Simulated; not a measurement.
# Si_F (−1) in a 72-atom cell of MgF2 (P4_2/mnm)

One charge state (−1) of a substitutional impurity in MgF2 (P4_2/mnm), run in a cell of 72 host atoms with 1 F taken out and 1 Si put in.

Method: plane-wave PAW DFT, PBEsol; relaxation and single points of a defect supercell at fixed charge in a uniform background.

## (1) The structure

The cell holds 72 atoms: 24 Mg, 47 F and 1 Si. Its edges and angles: a = 9.279 Å, b = 9.279 Å, c = 9.191 Å, α = 90.0°, β = 90.0°, γ = 90.0°. It derives from MgF2 (space group P4_2/mnm). Nearest the centre at fractional (0.402, 0.598, 0.500): Si28 at 0.00 Å, Mg25 at 1.99 Å, Mg62 at 2.00 Å, Mg68 at 2.00 Å, F48 at 2.58 Å, F29 at 2.82 Å, F15 at 2.82 Å, F35 at 2.82 Å. The cell carries charge −1.

Screening for the image-charge correction: ε∞ = (2.03, 2.03, 2.06), ε0 = (5.73, 5.73, 4.84), from a response run on this crystal (DFPT, PBEsol) at that run's own cell.

The cell's shortest repeat is 9.2 Å.

The run is spin-polarised, with the moment locked to 2 μB.

## (2) Geometry, PBEsol

Each atom starts 0.05 Å or so off its site in a random direction: a symmetric start keeps its symmetry, and would miss off-centre moves and Jahn–Teller distortions. Forces are taken at one point at (¼, ¼, ¼). The cell holds 1 electron more than the neutral one, with a uniform background that keeps it neutral on the whole. The moment is locked at 2 μB to get this spin state; other moments, where tried, are runs of their own.

The input, qm1_M2.relax/input.yaml:

```yaml
crystal:
  lattice:
    - [9.27873723, 0.0, 0.0]
    - [0.0, 9.27873723, 0.0]
    - [0.0, 0.0, 9.19092355]
  atoms:
    - { symbol: Mg, position: [0.25, 0.25, 0.16666667] }
    - { symbol: Mg, position: [0.0, 0.0, 0.0] }
    - { symbol: F, position: [0.34826869, 0.34826869, 0.0] }
    - { symbol: F, position: [0.40173131, 0.09826869, 0.16666667] }
    - { symbol: F, position: [0.15173131, 0.15173131, 0.0] }
    - { symbol: F, position: [0.09826869, 0.40173131, 0.16666667] }
    - { symbol: Mg, position: [0.25, 0.25, 0.5] }
    - { symbol: Mg, position: [0.0, 0.0, 0.33333333] }
    - { symbol: F, position: [0.34826869, 0.34826869, 0.33333333] }
    - { symbol: F, position: [0.40173131, 0.09826869, 0.5] }
    - { symbol: F, position: [0.15173131, 0.15173131, 0.33333333] }
    - { symbol: F, position: [0.09826869, 0.40173131, 0.5] }
    - { symbol: Mg, position: [0.25, 0.25, 0.83333333] }
    - { symbol: Mg, position: [0.0, 0.0, 0.66666667] }
    - { symbol: F, position: [0.34826869, 0.34826869, 0.66666667] }
    - { symbol: F, position: [0.40173131, 0.09826869, 0.83333333] }
    - { symbol: F, position: [0.15173131, 0.15173131, 0.66666667] }
    - { symbol: F, position: [0.09826869, 0.40173131, 0.83333333] }
    - { symbol: Mg, position: [0.25, 0.75, 0.16666667] }
    - { symbol: Mg, position: [0.0, 0.5, 0.0] }
    - { symbol: F, position: [0.34826869, 0.84826869, 0.0] }
    - { symbol: F, position: [0.40173131, 0.59826869, 0.16666667] }
    - { symbol: F, position: [0.15173131, 0.65173131, 0.0] }
    - { symbol: F, position: [0.09826869, 0.90173131, 0.16666667] }
    - { symbol: Mg, position: [0.25, 0.75, 0.5] }
    - { symbol: Mg, position: [0.0, 0.5, 0.33333333] }
    - { symbol: F, position: [0.34826869, 0.84826869, 0.33333333] }
    - { symbol: Si, position: [0.40173131, 0.59826869, 0.5] }
    - { symbol: F, position: [0.15173131, 0.65173131, 0.33333333] }
    - { symbol: F, position: [0.09826869, 0.90173131, 0.5] }
    - { symbol: Mg, position: [0.25, 0.75, 0.83333333] }
    - { symbol: Mg, position: [0.0, 0.5, 0.66666667] }
    - { symbol: F, position: [0.34826869, 0.84826869, 0.66666667] }
    - { symbol: F, position: [0.40173131, 0.59826869, 0.83333333] }
    - { symbol: F, position: [0.15173131, 0.65173131, 0.66666667] }
    - { symbol: F, position: [0.09826869, 0.90173131, 0.83333333] }
    - { symbol: Mg, position: [0.75, 0.25, 0.16666667] }
    - { symbol: Mg, position: [0.5, 0.0, 0.0] }
    - { symbol: F, position: [0.84826869, 0.34826869, 0.0] }
    - { symbol: F, position: [0.90173131, 0.09826869, 0.16666667] }
    - { symbol: F, position: [0.65173131, 0.15173131, 0.0] }
    - { symbol: F, position: [0.59826869, 0.40173131, 0.16666667] }
    - { symbol: Mg, position: [0.75, 0.25, 0.5] }
    - { symbol: Mg, position: [0.5, 0.0, 0.33333333] }
    - { symbol: F, position: [0.84826869, 0.34826869, 0.33333333] }
    - { symbol: F, position: [0.90173131, 0.09826869, 0.5] }
    - { symbol: F, position: [0.65173131, 0.15173131, 0.33333333] }
    - { symbol: F, position: [0.59826869, 0.40173131, 0.5] }
    - { symbol: Mg, position: [0.75, 0.25, 0.83333333] }
    - { symbol: Mg, position: [0.5, 0.0, 0.66666667] }
    - { symbol: F, position: [0.84826869, 0.34826869, 0.66666667] }
    - { symbol: F, position: [0.90173131, 0.09826869, 0.83333333] }
    - { symbol: F, position: [0.65173131, 0.15173131, 0.66666667] }
    - { symbol: F, position: [0.59826869, 0.40173131, 0.83333333] }
    - { symbol: Mg, position: [0.75, 0.75, 0.16666667] }
    - { symbol: Mg, position: [0.5, 0.5, 0.0] }
    - { symbol: F, position: [0.84826869, 0.84826869, 0.0] }
    - { symbol: F, position: [0.90173131, 0.59826869, 0.16666667] }
    - { symbol: F, position: [0.65173131, 0.65173131, 0.0] }
    - { symbol: F, position: [0.59826869, 0.90173131, 0.16666667] }
    - { symbol: Mg, position: [0.75, 0.75, 0.5] }
    - { symbol: Mg, position: [0.5, 0.5, 0.33333333] }
    - { symbol: F, position: [0.84826869, 0.84826869, 0.33333333] }
    - { symbol: F, position: [0.90173131, 0.59826869, 0.5] }
    - { symbol: F, position: [0.65173131, 0.65173131, 0.33333333] }
    - { symbol: F, position: [0.59826869, 0.90173131, 0.5] }
    - { symbol: Mg, position: [0.75, 0.75, 0.83333333] }
    - { symbol: Mg, position: [0.5, 0.5, 0.66666667] }
    - { symbol: F, position: [0.84826869, 0.84826869, 0.66666667] }
    - { symbol: F, position: [0.90173131, 0.59826869, 0.83333333] }
    - { symbol: F, position: [0.65173131, 0.65173131, 0.66666667] }
    - { symbol: F, position: [0.59826869, 0.90173131, 0.83333333] }
  host:
    repeats: [2, 2, 3]
    atoms:
      - { symbol: Mg, position: [0.5, 0.5, 0.5] }
      - { symbol: Mg, position: [0.0, 0.0, 0.0] }
      - { symbol: F, position: [0.69653738, 0.69653738, 0.0] }
      - { symbol: F, position: [0.80346262, 0.19653738, 0.5] }
      - { symbol: F, position: [0.30346262, 0.30346262, 0.0] }
      - { symbol: F, position: [0.19653738, 0.80346262, 0.5] }
total_charge: -1
basis:
  ecutwfc: 420
  xc_grid: 2
hamiltonian:
  xc: pbesol
  pseudopotentials: { kind: paw, paw: { folder: soft_1 }, xc_functional: pbe }
kpoints:
  mp_grid: { grid: [1, 1, 1], shift: [0.25, 0.25, 0.25] }
magnetization:
  spin_polarized: true
  initial_magnetization: 2
  spin_locking: { lock_magnetization: hard }
scf:
  occupations: { method: fixed }
  max_iter: 100
output:
  forces: true
  charged_corrections:
    epsilon: [2.03, 2.03, 2.06]
    static_epsilon: [5.73, 5.73, 4.84]
    defect_position: [0.401731, 0.598269, 0.5]
relax:
  f_tol: 0.02
  max_steps: 80
  random_displacement: { amplitude: 0.05, seed: 7576 }
checkpoint:
  write: "../qm1_M2.relax.run"
  compress: false
  write_wavefunctions: true
  write_every: 100000
```

On the command line:

```sh
$ dft run input.yaml --threads 4 --pin off --max-ram 15073MiB --backend cpu --events-out ev --progress --plain --runs-dir out
```

Numbers of over 12 decimals in the logs are rounded to 6 here.

Log:

```text
[... repeated set-up lines and file paths are left out, and long positions are rounded to six places ...]
Engine: dft, x86_64-unknown-linux-gnu
Pseudopotentials: kind: paw
Pseudopotential: Mg, paw, valence charge 10, recommended cutoff 420 eV (normal), soft_1/Mg.paw
Pseudopotential: F, paw, valence charge 7, recommended cutoff 420 eV (normal), soft_1/F.paw
Pseudopotential: Si, paw, valence charge 4, recommended cutoff 420 eV (normal), soft_1/Si.paw
Functional definition: PBEsol
  exchange = pbesol_x
  correlation = pbesol_c
Crystal: 72 atoms, lattice volume = 791.292 Å³
Basis set: ecut = 420 eV, 15483 PW (Γ), exchange–correlation on 128×128×128 points (8 copies of the dense FFT grid, shifted against one another)
Bands: 360, of which v1, the nominal top of the filled ones, is band 287 counted from 1 (286 counted from 0)
Symmetry: 1 space group operations
k-points: 1
Non-local potential: Mg, projectors of the file, l = 0: 3, l = 1: 2, l = 2: 1
Non-local potential: F, projectors of the file, l = 0: 2, l = 1: 2, l = 2: 1
Non-local potential: Si, projectors of the file, l = 0: 2, l = 1: 2, l = 2: 1
PAW form: soft (Blöchl's): semilocal exchange-correlation on the pseudo side does not see the compensation charge
PAW frozen core: Mg, regenerated for the run's functional, and the local potential with it (the file was generated under x = pbe(κ = 0.804, μ = 0.219515), c = pbe(β = 0.066725))
PAW frozen core: F, regenerated for the run's functional, and the local potential with it (the file was generated under x = pbe(κ = 0.804, μ = 0.219515), c = pbe(β = 0.066725))
PAW frozen core: Si, regenerated for the run's functional, and the local potential with it (the file was generated under x = pbe(κ = 0.804, μ = 0.219515), c = pbe(β = 0.066725))
PAW one-centre angular grid: Mg, 110 points (default); XC on 64 Gauss nodes
PAW one-centre angular grid: F, 110 points (default); XC on 64 Gauss nodes
PAW one-centre angular grid: Si, 110 points (default); XC on 64 Gauss nodes
Initial density: superposition of atomic densities (chi_scale 0.1, normalization cell, long waves kept (reshape's long-wave potential 0.74 eV rms))
Starting moments: Σ|m| = 2 μB on 72 of 72 sites
Initial wavefunctions: pseudopotential atomic-orbital guess
Functional: x = pbesol(κ = 0.804, μ = 0.123457), c = pbesol(β = 0.046)
SCF iter   1: F=—  HF=-84271.070145 eV  |F-HF|=—  |Δ(HF+E_count)|=         —  Δρ=7.02e-2 (↑6.32e-2 ↓7.02e-2)  dr2=1.69e2  dr2_m=6.04e-1  M=2.000 μB ∫|m|=2.091 μB  β_m=0.30  ethr=3.10e-3  ⟨swp⟩=7.0  Hψ=2156  notcnv=0  defer=140
preconditioner: auto → Resta (q_TF=auto, 2.586 Å⁻¹)  ε∞=3.1  [insulator: Δε(μ)=0.019 eV  Ē_g=17.655 eV  n_scr=250 (ndim 8)  ℏωp=25.8 eV  f_vac=0.002  ε∞_Penn≈3.1]
spin=Collinear: Resta preconditioning applied to the charge; magnetization (m = ρ↑ − ρ↓) channel mixes plain (no charge-response kernel on spin).
SCF iter   2: F=—  HF=-84239.801936 eV  |F-HF|=—  |Δ(HF+E_count)|=    3.13e1  Δρ=3.56e-2 (↑3.43e-2 ↓3.56e-2)  dr2=3.73e1  dr2_m=4.65e-1  M=2.000 μB ∫|m|=2.187 μB  β_m=0.40  ethr=3.10e-3  ⟨swp⟩=3.0  Hψ=1309  notcnv=0  defer=142
SCF iter   3: F=—  HF=-84231.398382 eV  |F-HF|=—  |Δ(HF+E_count)|=    8.40e0  Δρ=1.63e-2 (↑1.60e-2 ↓1.63e-2)  dr2=1.00e1  dr2_m=8.36e-2  M=2.000 μB ∫|m|=2.111 μB  β_m=0.53  ethr=3.10e-3  ⟨swp⟩=2.5  Hψ=1305  notcnv=0  defer=136
SCF iter   4: F=—  HF=-84228.929783 eV  |F-HF|=—  |Δ(HF+E_count)|=    2.47e0  Δρ=5.22e-3 (↑4.97e-3 ↓5.22e-3)  dr2=1.04e0  dr2_m=1.18e-2  M=2.000 μB ∫|m|=2.065 μB  β_m=0.57  ethr=1.75e-3  ⟨swp⟩=2.0  Hψ=1171  notcnv=0  defer=137
SCF iter   5: F=—  HF=-84228.718620 eV  |F-HF|=—  |Δ(HF+E_count)|=   2.11e-1  Δρ=2.85e-3 (↑2.09e-3 ↓2.85e-3)  dr2=1.52e-1  dr2_m=9.91e-3  M=2.000 μB ∫|m|=2.067 μB  β_m=0.72  ethr=1.81e-4  ⟨swp⟩=2.0  Hψ=1303  notcnv=0  defer=141
SCF iter   6: F=—  HF=-84228.741736 eV  |F-HF|=—  |Δ(HF+E_count)|=   2.31e-2  Δρ=1.37e-3 (↑6.49e-4 ↓1.37e-3)  dr2=2.70e-2  dr2_m=3.64e-3  M=2.000 μB ∫|m|=2.055 μB  β_m=0.86  ethr=2.65e-5  ⟨swp⟩=3.5  Hψ=1240  notcnv=0  defer=142
SCF iter   7: F=—  HF=-84228.753925 eV  |F-HF|=—  |Δ(HF+E_count)|=   1.22e-2  Δρ=1.19e-3 (↑6.26e-4 ↓1.19e-3)  dr2=1.57e-2  dr2_m=2.56e-3  M=2.000 μB ∫|m|=2.052 μB  β_m=0.93  ethr=4.71e-6  ⟨swp⟩=3.0  Hψ=1136  notcnv=0  defer=142
SCF iter   8: F=—  HF=-84228.759512 eV  |F-HF|=—  |Δ(HF+E_count)|=   5.59e-3  Δρ=9.87e-4 (↑3.48e-4 ↓9.87e-4)  dr2=1.01e-2  dr2_m=1.89e-3  M=2.000 μB ∫|m|=2.052 μB  β_m=0.97  ethr=2.74e-6  ⟨swp⟩=3.0  Hψ=1270  notcnv=0  defer=142
SCF iter   9: F=—  HF=-84228.764568 eV  |F-HF|=—  |Δ(HF+E_count)|=   5.06e-3  Δρ=5.64e-4 (↑2.26e-4 ↓5.64e-4)  dr2=3.19e-3  dr2_m=6.89e-4  M=2.000 μB ∫|m|=2.055 μB  β_m=0.98  ethr=1.76e-6  ⟨swp⟩=3.0  Hψ=1222  notcnv=0  defer=142
SCF iter  10: F=—  HF=-84228.769231 eV  |F-HF|=—  |Δ(HF+E_count)|=   4.66e-3  Δρ=4.57e-4 (↑2.34e-4 ↓4.57e-4)  dr2=2.24e-3  dr2_m=3.70e-4  M=2.000 μB ∫|m|=2.057 μB  β_m=0.99  ethr=5.56e-7  ⟨swp⟩=3.0  Hψ=1337  notcnv=0  defer=142
SCF iter  11: F=—  HF=-84228.770365 eV  |F-HF|=—  |Δ(HF+E_count)|=   1.13e-3  Δρ=3.05e-4 (↑1.74e-4 ↓3.05e-4)  dr2=1.11e-3  dr2_m=1.42e-4  M=2.000 μB ∫|m|=2.058 μB  β_m=0.92  ethr=3.90e-7  ⟨swp⟩=3.0  Hψ=1269  notcnv=0  defer=142
SCF iter  12: F=—  HF=-84228.770700 eV  |F-HF|=—  |Δ(HF+E_count)|=   3.35e-4  Δρ=2.87e-4 (↑5.26e-5 ↓2.87e-4)  dr2=8.77e-4  dr2_m=1.60e-4  M=2.000 μB ∫|m|=2.063 μB  β_m=0.96  ethr=1.93e-7  ⟨swp⟩=3.5  Hψ=1471  notcnv=0  defer=142
SCF iter  13: F=—  HF=-84228.770822 eV  |F-HF|=—  |Δ(HF+E_count)|=   1.22e-4  Δρ=2.23e-4 (↑3.35e-5 ↓2.23e-4)  dr2=5.52e-4  dr2_m=8.30e-5  M=2.000 μB ∫|m|=2.059 μB  β_m=0.77  ethr=1.53e-7  ⟨swp⟩=3.5  Hψ=1270  notcnv=0  defer=142
SCF iter  14: F=—  HF=-84228.770893 eV  |F-HF|=—  |Δ(HF+E_count)|=   7.05e-5  Δρ=9.76e-5 (↑2.79e-5 ↓9.76e-5)  dr2=1.05e-4  dr2_m=1.63e-5  M=2.000 μB ∫|m|=2.060 μB  β_m=0.74  ethr=9.62e-8  ⟨swp⟩=3.0  Hψ=1262  notcnv=0  defer=142
SCF iter  15: F=—  HF=-84228.770914 eV  |F-HF|=—  |Δ(HF+E_count)|=   2.10e-5  Δρ=2.53e-5 (↑5.88e-6 ↓2.53e-5)  dr2=6.94e-6  dr2_m=1.12e-6  M=2.000 μB ∫|m|=2.061 μB  β_m=0.76  ethr=1.74e-9  ⟨swp⟩=3.0  Hψ=2612  notcnv=0
SCF iter  16: F=—  HF=-84228.770917 eV  |F-HF|=—  |Δ(HF+E_count)|=   2.78e-6  Δρ=8.28e-6 (↑1.76e-6 ↓8.28e-6)  dr2=7.69e-7  dr2_m=1.23e-7  M=2.000 μB ∫|m|=2.061 μB  β_m=0.81  ethr=1.21e-9  ⟨swp⟩=4.5  Hψ=2231  notcnv=0
SCF iter  17: F=-84228.770917 eV  HF=-84228.770917 eV  |F-HF|=4.35e-9  |Δ(HF+E_count)|=   3.27e-7  Δρ=1.61e-6 (↑9.66e-7 ↓1.61e-6)  dr2=3.43e-8  dr2_m=3.90e-9  M=2.000 μB ∫|m|=2.061 μB  ethr=1.34e-10  ⟨swp⟩=4.0  Hψ=1907  notcnv=0
SCF 1 converged in 17 iterations: F = -84228.770917 eV  dr2 = 3.43e-8
[...]
relax step   4: F+E_penalty+E_count = -84234.69724243 eV  Δ(F+E_penalty+E_count) = -6.823e-1 eV  max|allowed force component| = 3.674e-1 eV/Å  Δτ_max = 0.1913 Å  (7 SCF iters, dr2 threshold 1.00e-4 eV, accepted)
relax step   5: F+E_penalty+E_count = -84234.72937746 eV  Δ(F+E_penalty+E_count) = -3.214e-2 eV  max|allowed force component| = 1.789e-1 eV/Å  Δτ_max = 0.0513 Å  (7 SCF iters, dr2 threshold 1.11e-5 eV, accepted)
relax step   6: F+E_penalty+E_count = -84234.74340901 eV  Δ(F+E_penalty+E_count) = -1.403e-2 eV  max|allowed force component| = 1.372e-1 eV/Å  Δτ_max = 0.2000 Å  (8 SCF iters, dr2 threshold 2.63e-6 eV, accepted)
relax step   7: F+E_penalty+E_count = -84234.76501946 eV  Δ(F+E_penalty+E_count) = -2.161e-2 eV  max|allowed force component| = 1.245e-1 eV/Å  Δτ_max = 0.0260 Å  (6 SCF iters, dr2 threshold 4.46e-6 eV, accepted)
relax step   8: F+E_penalty+E_count = -84234.81871059 eV  Δ(F+E_penalty+E_count) = -5.369e-2 eV  max|allowed force component| = 2.187e-1 eV/Å  Δτ_max = 0.1981 Å  (7 SCF iters, dr2 threshold 9.12e-6 eV, accepted)
relax step   9: F+E_penalty+E_count = -84234.88374288 eV  Δ(F+E_penalty+E_count) = -6.503e-2 eV  max|allowed force component| = 2.148e-1 eV/Å  Δτ_max = 0.1953 Å  (6 SCF iters, dr2 threshold 3.94e-5 eV, accepted)
relax step  10: F+E_penalty+E_count = -84234.91526966 eV  Δ(F+E_penalty+E_count) = -3.153e-2 eV  max|allowed force component| = 2.591e-1 eV/Å  Δτ_max = 0.1517 Å  (6 SCF iters, dr2 threshold 4.45e-5 eV, accepted)
relax step  11: F+E_penalty+E_count = -84234.92654580 eV  Δ(F+E_penalty+E_count) = -1.128e-2 eV  max|allowed force component| = 1.056e-1 eV/Å  Δτ_max = 0.0785 Å  (6 SCF iters, dr2 threshold 6.47e-5 eV, accepted)
relax step  12: F+E_penalty+E_count = -84234.93193026 eV  Δ(F+E_penalty+E_count) = -5.384e-3 eV  max|allowed force component| = 1.504e-2 eV/Å  Δτ_max = 0.0443 Å  (7 SCF iters, dr2 threshold 1.85e-6 eV, accepted)
iter 1 solved again at ethr=1.90e-11 eV; its pass at ethr=3.10e-3 eV (dr2=1.09e-7 eV) is discarded
SCF iter   1: F=—  HF=-84234.931930 eV  |F-HF|=—  |Δ(HF+E_count)|=         —  Δρ=2.50e-6 (↑2.39e-6 ↓2.50e-6)  dr2=1.08e-7  dr2_m=1.42e-9  M=2.000 μB ∫|m|=2.052 μB  β_m=0.30  ethr=1.90e-11  ⟨swp⟩=1.0  Hψ=1748  notcnv=0  defer=136
iter 2 did not close the SCF: its close was put off for a magnetic moment that had not settled (scf_convergence_deferred on its scf_iter line)
SCF iter   2: F=-84234.931930 eV  HF=-84234.931930 eV  |F-HF|=2.20e-9  |Δ(HF+E_count)|=   1.95e-8  Δρ=1.01e-6 (↑8.82e-7 ↓1.01e-6)  dr2=1.99e-8  dr2_m=8.68e-10  M=2.000 μB ∫|m|=2.052 μB  β_m=0.39  ethr=1.74e-11  ⟨swp⟩=2.0  Hψ=1788  notcnv=0
SCF iter   3: F=-84234.931930 eV  HF=-84234.931930 eV  |F-HF|=2.60e-9  |Δ(HF+E_count)|=   2.55e-9  Δρ=4.15e-7 (↑3.03e-7 ↓4.15e-7)  dr2=4.29e-9  dr2_m=3.45e-10  M=2.000 μB ∫|m|=2.052 μB  ethr=3.46e-12  ⟨swp⟩=1.0  Hψ=1694  notcnv=0
SCF 13 converged in 3 iterations: F = -84234.931930 eV  dr2 = 4.29e-9
relax step  13: F+E_penalty+E_count = -84234.93193032 eV  Δ(F+E_penalty+E_count) = -5.923e-8 eV  max|allowed force component| = 1.501e-2 eV/Å  Δτ_max = 0.0000 Å  (3 SCF iters, accepted)
NSCF: frozen V_eff on 1 k-points
the band table was solved once a step of the walk had ended and its energy, with any forces and stress, was formed, with the checks that follow a solve (3004 applications of the Hamiltonian). They found nothing against the state; [...]
SCF converged after 3 iterations
Magnetization: 2.0000 μB (288.0000 up, 286.0000 down)
Absolute magnetization: 2.0498 μB (∫|ρ↑−ρ↓|, with the PAW one-centre terms)
Spin contamination: 0.0058 ħ² per cell (⟨S²⟩ above its minimum at these occupations)
Per-site moments (μB) at R_I (Å): [(0.000125005, 0.793953), (1.508975365537081e-5, 0.802221), (0.000407419, 0.823466), [... 69 left out ...]
Free energy (F): -84234.931930 eV
Harris-Foulkes:  -84234.931930 eV  (|F-HF|=2.60e-9)
Internal energy: -84234.931930 eV  (E = F + TS)
E sigma→0 (E₀):  -84234.931930 eV
Fermi energy:    7.594308 (↑ 7.232304, ↓ 7.594308) eV
--- Per-component energies (eV) ---
  E_band       = -9759.485175
  E_kinetic    = 11113.691010
  E_local      = -66571.782021  (includes V_loc(G=0)·N_el)
  E_nonlocal   = 8829.658031
  E_hartree    = 23417.817706
  E_xc         = -4299.753633
  E_vxc        = -5529.834053  (∫ρ·V_xc dr)
  E_paw        = -16773.325782  (= ΣΔE_a)
  E_vpaw       = -4436.882600  (= ΣTr[D̂ρ^β])
  E_aug_tail   = 0.029008  (compensation charges beyond the density's cutoff)
  E_ewald      = -39954.705310
  E_core_change = 3.439062  (= ΣΔE_core)
  E_smearing   = -0.000000  (= −TS)
  E_closure    = 0.000000  (closes the sum)
  E_deformation_potential = -13.035997  (in the stress; not in F)
  Σ components = -84234.931930   (vs F -84234.931930, Δ=0.00e0)
--- Forces (eV/Å), atoms counted from 1 ---
  atom   1  Mg    -0.00007035     0.00357855    -0.00392710
  atom   2  Mg     0.00027362     0.00495847     0.00306713
  [... 12 atoms left out ...]
  atom  15  F     -0.00756076    -0.00225451    -0.00430729
  [... 9 atoms left out ...]
  atom  25  Mg     0.01501388    -0.00306005     0.00091423
  [... 2 atoms left out ...]
  atom  28  Si     0.00197861    -0.00808474     0.00087141
  atom  29  F     -0.00052528    -0.00563202     0.00251897
  [... 3 atoms left out ...]
  atom  33  F     -0.00116481     0.00338901     0.00450434
  [... 1 atom left out ...]
  atom  35  F      0.00321935    -0.00716608    -0.00283073
  [... 12 atoms left out ...]
  atom  48  F     -0.00413186     0.00689387     0.00063153
  [... 13 atoms left out ...]
  atom  62  Mg     0.00287620    -0.00633635    -0.00924642
  [... 5 atoms left out ...]
  atom  68  Mg    -0.00073623    -0.00509227     0.00898074
  [... 2 atoms left out ...]
  atom  71  F      0.00027811     0.00645591     0.00423233
  [... 1 atom left out ...]
  max |Σ_I F_I| component: 2.60e-5 eV/Å
--- Charged-cell corrections in eV (Makov–Payne, q = -1.000 e, ε = [5.730, 5.730, 4.840]) ---
  F (periodic)     = -84234.931930  (uncorrected; the corrections below are reported, never added to it)
  E_corr1          = +0.406973  (monopole, q²α_M/2ε̄L, of the cell on which ε is isotropic)
  F Makov-Payne    = -84234.524958  (F + E_corr1; no measured alignment; for a localised charge, not one spread in a band: unchecked)
  no potential alignment in this run, which stands beside a crystal: run the host's input off dft write-host-input, and read the two finished runs by dft place-levels (neither reads a slab, a wire or a sheet, whose cell leaves a vacuum)
--- Band table (eV) ---
  k-point 0 ↑: bands = ["-68.2701", "-68.2571", "-68.2548", "-68.2467", [... 352 left out ...] "17.9007", "17.9697", "18.0008", "18.0455"]
  k-point 0 ↓: bands = ["-68.2629", "-68.2571", "-68.2547", "-68.2465", [... 352 left out ...] "17.9481", "18.0033", "18.0376", "18.0980"]
--- Relaxed structure (13 steps of the walk, 13 accepted, 0 SCFs on fresh bases) ---
  F+E_penalty+E_count = -84234.93193032 eV   max|allowed force component| = 1.501e-2 eV/Å
  atoms:
    - { symbol: Mg, position: [0.252006, 0.245090, 0.164311] }
    - { symbol: Mg, position: [0.000258, 0.001476, 0.000294] }
    [... 12 atoms left out ...]
    - { symbol: F, position: [0.379864, 0.312130, 0.685831] }
    [... 9 atoms left out ...]
    - { symbol: Mg, position: [0.230758, 0.790509, 0.500199] }
    [... 2 atoms left out ...]
    - { symbol: Si, position: [0.323612, 0.556055, 0.500564] }
    - { symbol: F, position: [0.109178, 0.685992, 0.310446] }
    [... 3 atoms left out ...]
    - { symbol: F, position: [0.341463, 0.862940, 0.672446] }
    [... 1 atom left out ...]
    - { symbol: F, position: [0.108721, 0.686344, 0.690221] }
    [... 12 atoms left out ...]
    - { symbol: F, position: [0.627927, 0.402947, 0.500228] }
    [... 13 atoms left out ...]
    - { symbol: Mg, position: [0.517900, 0.482437, 0.329336] }
    [... 5 atoms left out ...]
    - { symbol: Mg, position: [0.518154, 0.482213, 0.671326] }
    [... 2 atoms left out ...]
    - { symbol: F, position: [0.654666, 0.650726, 0.668728] }
    [... 1 atom left out ...]
```

Run time: 8.9 min. Hardware: 4 threads of Intel Xeon Platinum 8259CL at 2.50GHz (Skylake/Cascade Lake), shared host; peak memory 3.2 GiB; 28 min of CPU time.

(Continued in part 2 of 2.)

[Logs are printed without paths, hosts, clocks, repeated set-up lines and the standing remarks that a program may print on its own settings, such as how far it seeks lower states.]

[Hosts, paths, dates, database ids (printed as entryN), source tags and the programs' standing remarks are cut or masked in the printed files.]

[A defect's name tells the site on which it was built; relaxed atoms can leave that site.]

[For some hosts the program warned that the k-mesh of the response run may be too coarse for force constants and the static dielectric constant; such warnings are not shown here.]
